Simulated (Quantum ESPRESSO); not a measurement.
# DyAl3: parallel and opposed starts

Does DyAl3 prefer parallel or opposed moments, or none?

Calculated with Quantum ESPRESSO 7.5; PBE with U = 7.5 eV on Dy f (atomic projectors); plane waves with SSSP 1.3 efficiency PBE potentials, no spin-orbit coupling.

### Step 1. Set-up

The structure is cubic, space group Pm-3m (No. 221). The conventional cell has a = 4.229 Å, b = 4.229 Å, c = 4.229 Å, α = 90.00°, β = 90.00°, γ = 90.00°. Nearest to Dy lie 12 Al at 2.99 Å. Nearest to Al lie 4 Dy at 2.99 Å and 8 Al at 2.99 Å. Farther neighbours are not listed.

The cell comes from Materials Project 2023-11-01, a database of computed structures, and need not be the stable phase.

The settings of this session are cheaper than careful work needs (see the inputs), so it shows what such settings give, not the properties of the crystal.

### Step 2. Run 1 (ferro +)

The signs are those of the starting moments on the seeded atoms, the atoms that are given a moment.

Input file pw.in:

```
&CONTROL
  calculation = 'scf'
  prefix = 'pwscf'
  outdir = './tmp'
  pseudo_dir = './pseudo'
  disk_io = 'nowf'
/
&SYSTEM
  ibrav = 0
  nat = 4
  ntyp = 2
  ecutwfc = 30
  ecutrho = 360
  nbnd = 25
  occupations = 'smearing'
  smearing = 'fd'
  degauss = 0.00734986
  nspin = 2
  starting_magnetization(1) = 0.25
  starting_magnetization(2) = 0
/
&ELECTRONS
  conv_thr = 8d-09
  electron_maxstep = 150
  mixing_beta = 0.3
/
ATOMIC_SPECIES
Dy    162.5000 Dy.paw.z_20.atompaw.wentzcovitch.v1.2.upf
Al     26.9815 Al.pbe-n-kjpaw_psl.1.0.0.UPF
CELL_PARAMETERS bohr
   7.9907872880    0.0000000000    0.0000000000
   0.0000000000    7.9907872880    0.0000000000
   0.0000000000    0.0000000000    7.9907872880
ATOMIC_POSITIONS crystal
Dy      0.0000000000    0.0000000000    0.0000000000
Al      0.0000000000    0.5000000000    0.5000000000
Al      0.5000000000    0.0000000000    0.5000000000
Al      0.5000000000    0.5000000000    0.0000000000
K_POINTS automatic
6 6 6 0 0 0
HUBBARD {atomic}
U Dy-4f 7.5000
```

Command:

```bash
$ OMP_NUM_THREADS=1 mpirun -n 2 pw.x -nk 2 -in pw.in > pw.out
```

What it wrote:

```text
Program PWSCF v.7.5 starts

     file Dy.paw.z_20.atompaw.wentzcovitch.v1.2.upf: wavefunction(s)  6S 0P 5D 0D 4F 0F renormalized
     file Al.pbe-n-kjpaw_psl.1.0.0.UPF: wavefunction(s)  3S 3P renormalized
     Message from routine setup:
     using ibrav=0 with symmetry is DISCOURAGED, use correct ibrav instead

     K-points division:     npool     =       2
     Subspace diagonalization in iterative solution of the eigenvalue problem:

     G-vector sticks info
     --------------------
     sticks:   dense  smooth     PW     G-vecs:    dense   smooth      PW
     Sum        1829     609    193                58893    11363    2007

     Using Slab Decomposition

     bravais-lattice index     =            0
     lattice parameter (alat)  =       7.9908  a.u.
     unit-cell volume          =     510.2332 (a.u.)^3
     number of atoms/cell      =            4
     number of atomic types    =            2
     number of electrons       =        29.00
     number of Kohn-Sham states=           25
     kinetic-energy cutoff     =      30.0000  Ry
     charge density cutoff     =     360.0000  Ry
     scf convergence threshold =      8.0E-09
     mixing beta               =       0.3000
     number of iterations used =            8  plain     mixing
     Exchange-correlation= SLA  PW   PBX  PBC
                           (   1   4   3   4   0   0   0)
     Hubbard projectors: atomic
     Hubbard parameters of DFT+U (Dudarev formulation) in eV:
     U(Dy-4f) =  7.5000

     Internal variables: lda_plus_u =T, lda_plus_u_kind = 0

     Internal variables: orbital_resolved =F, hub_pot_fix =F, apply_U = F

     celldm(1)=   7.990787  celldm(2)=   0.000000  celldm(3)=   0.000000
     celldm(4)=   0.000000  celldm(5)=   0.000000  celldm(6)=   0.000000

     crystal axes: (cart. coord. in units of alat)
               a(1) = (   1.000000   0.000000   0.000000 )
               a(2) = (   0.000000   1.000000   0.000000 )
               a(3) = (   0.000000   0.000000   1.000000 )

     reciprocal axes: (cart. coord. in units 2 pi/alat)
               b(1) = (  1.000000  0.000000  0.000000 )
               b(2) = (  0.000000  1.000000  0.000000 )
               b(3) = (  0.000000  0.000000  1.000000 )

     PseudoPot. # 1 for Dy read from file:
     Dy.paw.z_20.atompaw.wentzcovitch.v1.2.upf
     Pseudo is Projector augmented-wave + core cor, Zval = 20.0
     Generated using ATOMPAW code
     Shape of augmentation charge: BESSEL
     Using radial grid of 1112 points,  8 beta functions with:
                l(1) =   0
                l(2) =   0
                l(3) =   1
                l(4) =   1
                l(5) =   2
                l(6) =   2
                l(7) =   3
                l(8) =   3
     Q(r) pseudized with 0 coefficients

     PseudoPot. # 2 for Al read from file:
     Al.pbe-n-kjpaw_psl.1.0.0.UPF
     Pseudo is Projector augmented-wave + core cor, Zval =  3.0
     Generated using "atomic" code by A. Dal Corso  v.5.1
     Shape of augmentation charge: PSQ
     Using radial grid of 1135 points,  6 beta functions with:
                l(1) =   0
                l(2) =   0
                l(3) =   1
                l(4) =   1
                l(5) =   2
                l(6) =   2
     Q(r) pseudized with 0 coefficients

     atomic species   valence    mass     pseudopotential
     Dy               20.00   162.50000     Dy( 1.00)
     Al                3.00    26.98150     Al( 1.00)

     Starting magnetic structure
     atomic species   magnetization
     Dy              0.250
     Al              0.000

     48 Sym. Ops., with inversion, found

   Cartesian axes

     site n.     atom                  positions (alat units)
         1        Dy     tau(   1) = (   0.0000000   0.0000000   0.0000000  )
         2        Al     tau(   2) = (   0.0000000   0.5000000   0.5000000  )
         3        Al     tau(   3) = (   0.5000000   0.0000000   0.5000000  )
         4        Al     tau(   4) = (   0.5000000   0.5000000   0.0000000  )

     number of k points=    20  Fermi-Dirac smearing, width (Ry)=  0.0073
                       cart. coord. in units 2pi/alat
        k(    1) = (   0.0000000   0.0000000   0.0000000), wk =   0.0046296
        k(    2) = (   0.0000000   0.0000000   0.1666667), wk =   0.0277778
        k(    3) = (   0.0000000   0.0000000   0.3333333), wk =   0.0277778
        k(    4) = (   0.0000000   0.0000000  -0.5000000), wk =   0.0138889
        k(    5) = (   0.0000000   0.1666667   0.1666667), wk =   0.0555556
        [... 15 further k-points ...]

     Dense  grid:    58893 G-vectors     FFT dimensions: (  50,  50,  50)

     Smooth grid:    11363 G-vectors     FFT dimensions: (  27,  27,  27)

     Generating pointlists ...
     new r_m :   0.2917 (alat units)  2.3308 (a.u.) for type    1
     new r_m :   0.2917 (alat units)  2.3308 (a.u.) for type    2

     Initial potential from superposition of free atoms

     starting charge      28.9893, renormalised to      29.0000

     STARTING HUBBARD OCCUPATIONS:

     =================== HUBBARD OCCUPATIONS ===================
     ------------------------ ATOM    1 ------------------------
     Tr[ns(  1)] (up, down, total) =   7.00000  2.00000  9.00000
     Atomic magnetic moment for atom   1 =   5.00000
     [... lines left out ...]
     Number of occupied Hubbard levels =    9.0000

     Atomic wfc used for Hubbard projectors are NOT orthogonalized

     Starting wfcs are   44 randomized atomic wfcs
     Checking if some PAW data can be deallocated...

     Self-consistent Calculation

     iteration #  1     ecut=    30.00 Ry     beta= 0.30
     Davidson diagonalization with overlap
     ethr =  1.00E-02,  avg # of iterations =  4.0

     =================== HUBBARD OCCUPATIONS ===================
     ------------------------ ATOM    1 ------------------------
     Tr[ns(  1)] (up, down, total) =   7.09569  2.31399  9.40969
     Atomic magnetic moment for atom   1 =   4.78170
     [... lines left out ...]
     Number of occupied Hubbard levels =    9.4097

     Threshold (ethr) on eigenvalues was too large:
     Diagonalizing with lowered threshold

     Davidson diagonalization with overlap
     ethr =  5.09E-04,  avg # of iterations =  3.0

     total energy              =    -895.43276637 Ry
     estimated scf accuracy    <       0.14412044 Ry

     total magnetization       =     4.88 Bohr mag/cell
     absolute magnetization    =     5.18 Bohr mag/cell

     iteration #  2     ecut=    30.00 Ry     beta= 0.30
     Davidson diagonalization with overlap
     ethr =  4.97E-04,  avg # of iterations =  2.5

     total energy              =    -895.43340974 Ry
     estimated scf accuracy    <       0.68952091 Ry

     total magnetization       =     5.88 Bohr mag/cell
     absolute magnetization    =     6.10 Bohr mag/cell

     iteration #  3     ecut=    30.00 Ry     beta= 0.30
     Davidson diagonalization with overlap
     ethr =  4.97E-04,  avg # of iterations =  1.1

     total energy              =    -895.50035763 Ry
     estimated scf accuracy    <       0.14161668 Ry

     total magnetization       =     4.83 Bohr mag/cell
     absolute magnetization    =     5.10 Bohr mag/cell

     [... further iterations left out ...]

     iteration # 18     ecut=    30.00 Ry     beta= 0.30
     Davidson diagonalization with overlap
     ethr =  6.77E-09,  avg # of iterations =  1.0

     total energy              =    -895.52945473 Ry
     estimated scf accuracy    <       0.00000063 Ry

     total magnetization       =     4.85 Bohr mag/cell
     absolute magnetization    =     5.23 Bohr mag/cell

     iteration # 19     ecut=    30.00 Ry     beta= 0.30
     Davidson diagonalization with overlap
     ethr =  2.16E-09,  avg # of iterations =  1.2

     total energy              =    -895.52945481 Ry
     estimated scf accuracy    <       0.00000031 Ry

     total magnetization       =     4.85 Bohr mag/cell
     absolute magnetization    =     5.23 Bohr mag/cell

     iteration # 20     ecut=    30.00 Ry     beta= 0.30
     Davidson diagonalization with overlap
     ethr =  1.07E-09,  avg # of iterations =  1.0

     total energy              =    -895.52945482 Ry
     estimated scf accuracy    <       0.00000005 Ry

     total magnetization       =     4.85 Bohr mag/cell
     absolute magnetization    =     5.23 Bohr mag/cell

     iteration # 21     ecut=    30.00 Ry     beta= 0.30
     Davidson diagonalization with overlap
     ethr =  1.84E-10,  avg # of iterations =  1.4

     Magnetic moment per site  (integrated on atomic sphere of radius R)
     atom   1 (R=0.292)  charge= 17.8497  magn=  5.0251
     atom   2 (R=0.292)  charge=  1.9259  magn= -0.0420
     atom   3 (R=0.292)  charge=  1.9259  magn= -0.0420
     atom   4 (R=0.292)  charge=  1.9259  magn= -0.0420

     End of self-consistent calculation

     =================== HUBBARD OCCUPATIONS ===================
     ------------------------ ATOM    1 ------------------------
     Tr[ns(  1)] (up, down, total) =   7.09946  2.10771  9.20718
     Atomic magnetic moment for atom   1 =   4.99175
     [... lines left out ...]
     Number of occupied Hubbard levels =    9.2072

     [... lines left out ...]
     the Fermi energy is    10.4078 ev

!    total energy              =    -895.52945482 Ry
     total all-electron energy =     -2233.957800 Ry
     estimated scf accuracy    <          7.7E-09 Ry
     smearing contrib. (-TS)   =      -0.02542484 Ry
     internal energy E=F+TS    =    -895.50402997 Ry

     The total energy is F=E-TS. E is the sum of the following terms:
     one-electron contribution =    -212.85011839 Ry
     hartree contribution      =     118.54679498 Ry
     xc contribution           =     -35.84576777 Ry
     ewald contribution        =    -181.79559603 Ry
     Hubbard energy            =       0.34941862 Ry
     one-center paw contrib.   =    -583.90876139 Ry

     total magnetization       =     4.85 Bohr mag/cell
     absolute magnetization    =     5.23 Bohr mag/cell

     convergence has been achieved in  21 iterations

=------------------------------------------------------------------------------=
   JOB DONE.
=------------------------------------------------------------------------------=
```

The job ended after 73 s (2 MPI ranks of Arm Neoverse V2, shared host; peak memory 0.71 GiB).

Spin moment in the atom's sphere by atom:

| atom | spin moment in the atom's sphere (μB) |
| --- | --- |
| Dy1 | 5.03 |
| Al2 | -0.04 |
| Al3 | -0.04 |
| Al4 | -0.04 |

Numbers from this step:

```yaml
smearing_term_ts: 0.3459 eV
magnetization: 4.849 μB
absolute_magnetization: 5.23 μB
final_state: ferromagnetic
```

Spin density in the ac plane at fractional y = 0.000, with atoms of Dy and Al within 0.2 Å of it.

Ten even steps from '_' (0.0 e/Å³) to '@' (7.7 e/Å³), each cell a mean:
```
%%==..__________________::**
--..______________________::
____________________________
____________________________
____________________________
____________________________
____________________________
____________________________
____________________________
____________________________
____________________________
..________________________..
**--____________________..==
@@**..__________________--%%
```
Columns run along a (4.2 Å), rows up along c (4.2 Å). Atoms in or near the plane, at fractional coordinates: Dy at (0.00, 0.00), Al at (0.50, 0.50).

Valence density in the ac plane at fractional y = 0.000, with atoms of Dy and Al within 0.2 Å of it. It is the smooth field of the valence electrons, not physical close to the nuclei.

Values in e/Å³, 14 rows by 14 columns, each cell a mean:
```
15 10  4  1  0  0  0  0  0  0  0  2  6 12
 7  5  2  0  0  0  0  0  0  0  0  1  3  6
 2  1  1  0  0  0  0  0  0  0  0  0  1  2
 0  0  0  0  0  0  0  0  0  0  0  0  0  0
 0  0  0  0  0  0  0  0  0  0  0  0  0  0
 0  0  0  0  0  0  0  0  0  0  0  0  0  0
 0  0  0  0  0  0  0  0  0  0  0  0  0  0
 0  0  0  0  0  0  0  0  0  0  0  0  0  0
 0  0  0  0  0  0  0  0  0  0  0  0  0  0
 0  0  0  0  0  0  0  0  0  0  0  0  0  0
 1  1  0  0  0  0  0  0  0  0  0  0  0  1
 4  3  1  0  0  0  0  0  0  0  0  1  2  4
11  8  3  1  0  0  0  0  0  0  0  1  5 10
17 11  4  1  0  0  0  0  0  0  0  2  7 15
```
Columns run along a (4.2 Å), rows up along c (4.2 Å). Atoms in or near the plane, at fractional coordinates: Dy at (0.00, 0.00), Al at (0.50, 0.50).

(Continued in part 2 of 3.)

[Logs and program files are shortened in this print: banners, set-up blocks, solver, clock and traceback lines can be left out without a mark of their own.]

[Logs are printed without paths, hosts, clocks, repeated set-up lines and the standing remarks that a program may print on its own settings, such as how far it seeks lower states.]

[Hosts, paths, dates, database ids (printed as entryN), source tags and the programs' standing remarks are cut or masked in the printed files.]

[Where a cell is said to come from a database of computed structures, the database is the Materials Project.]
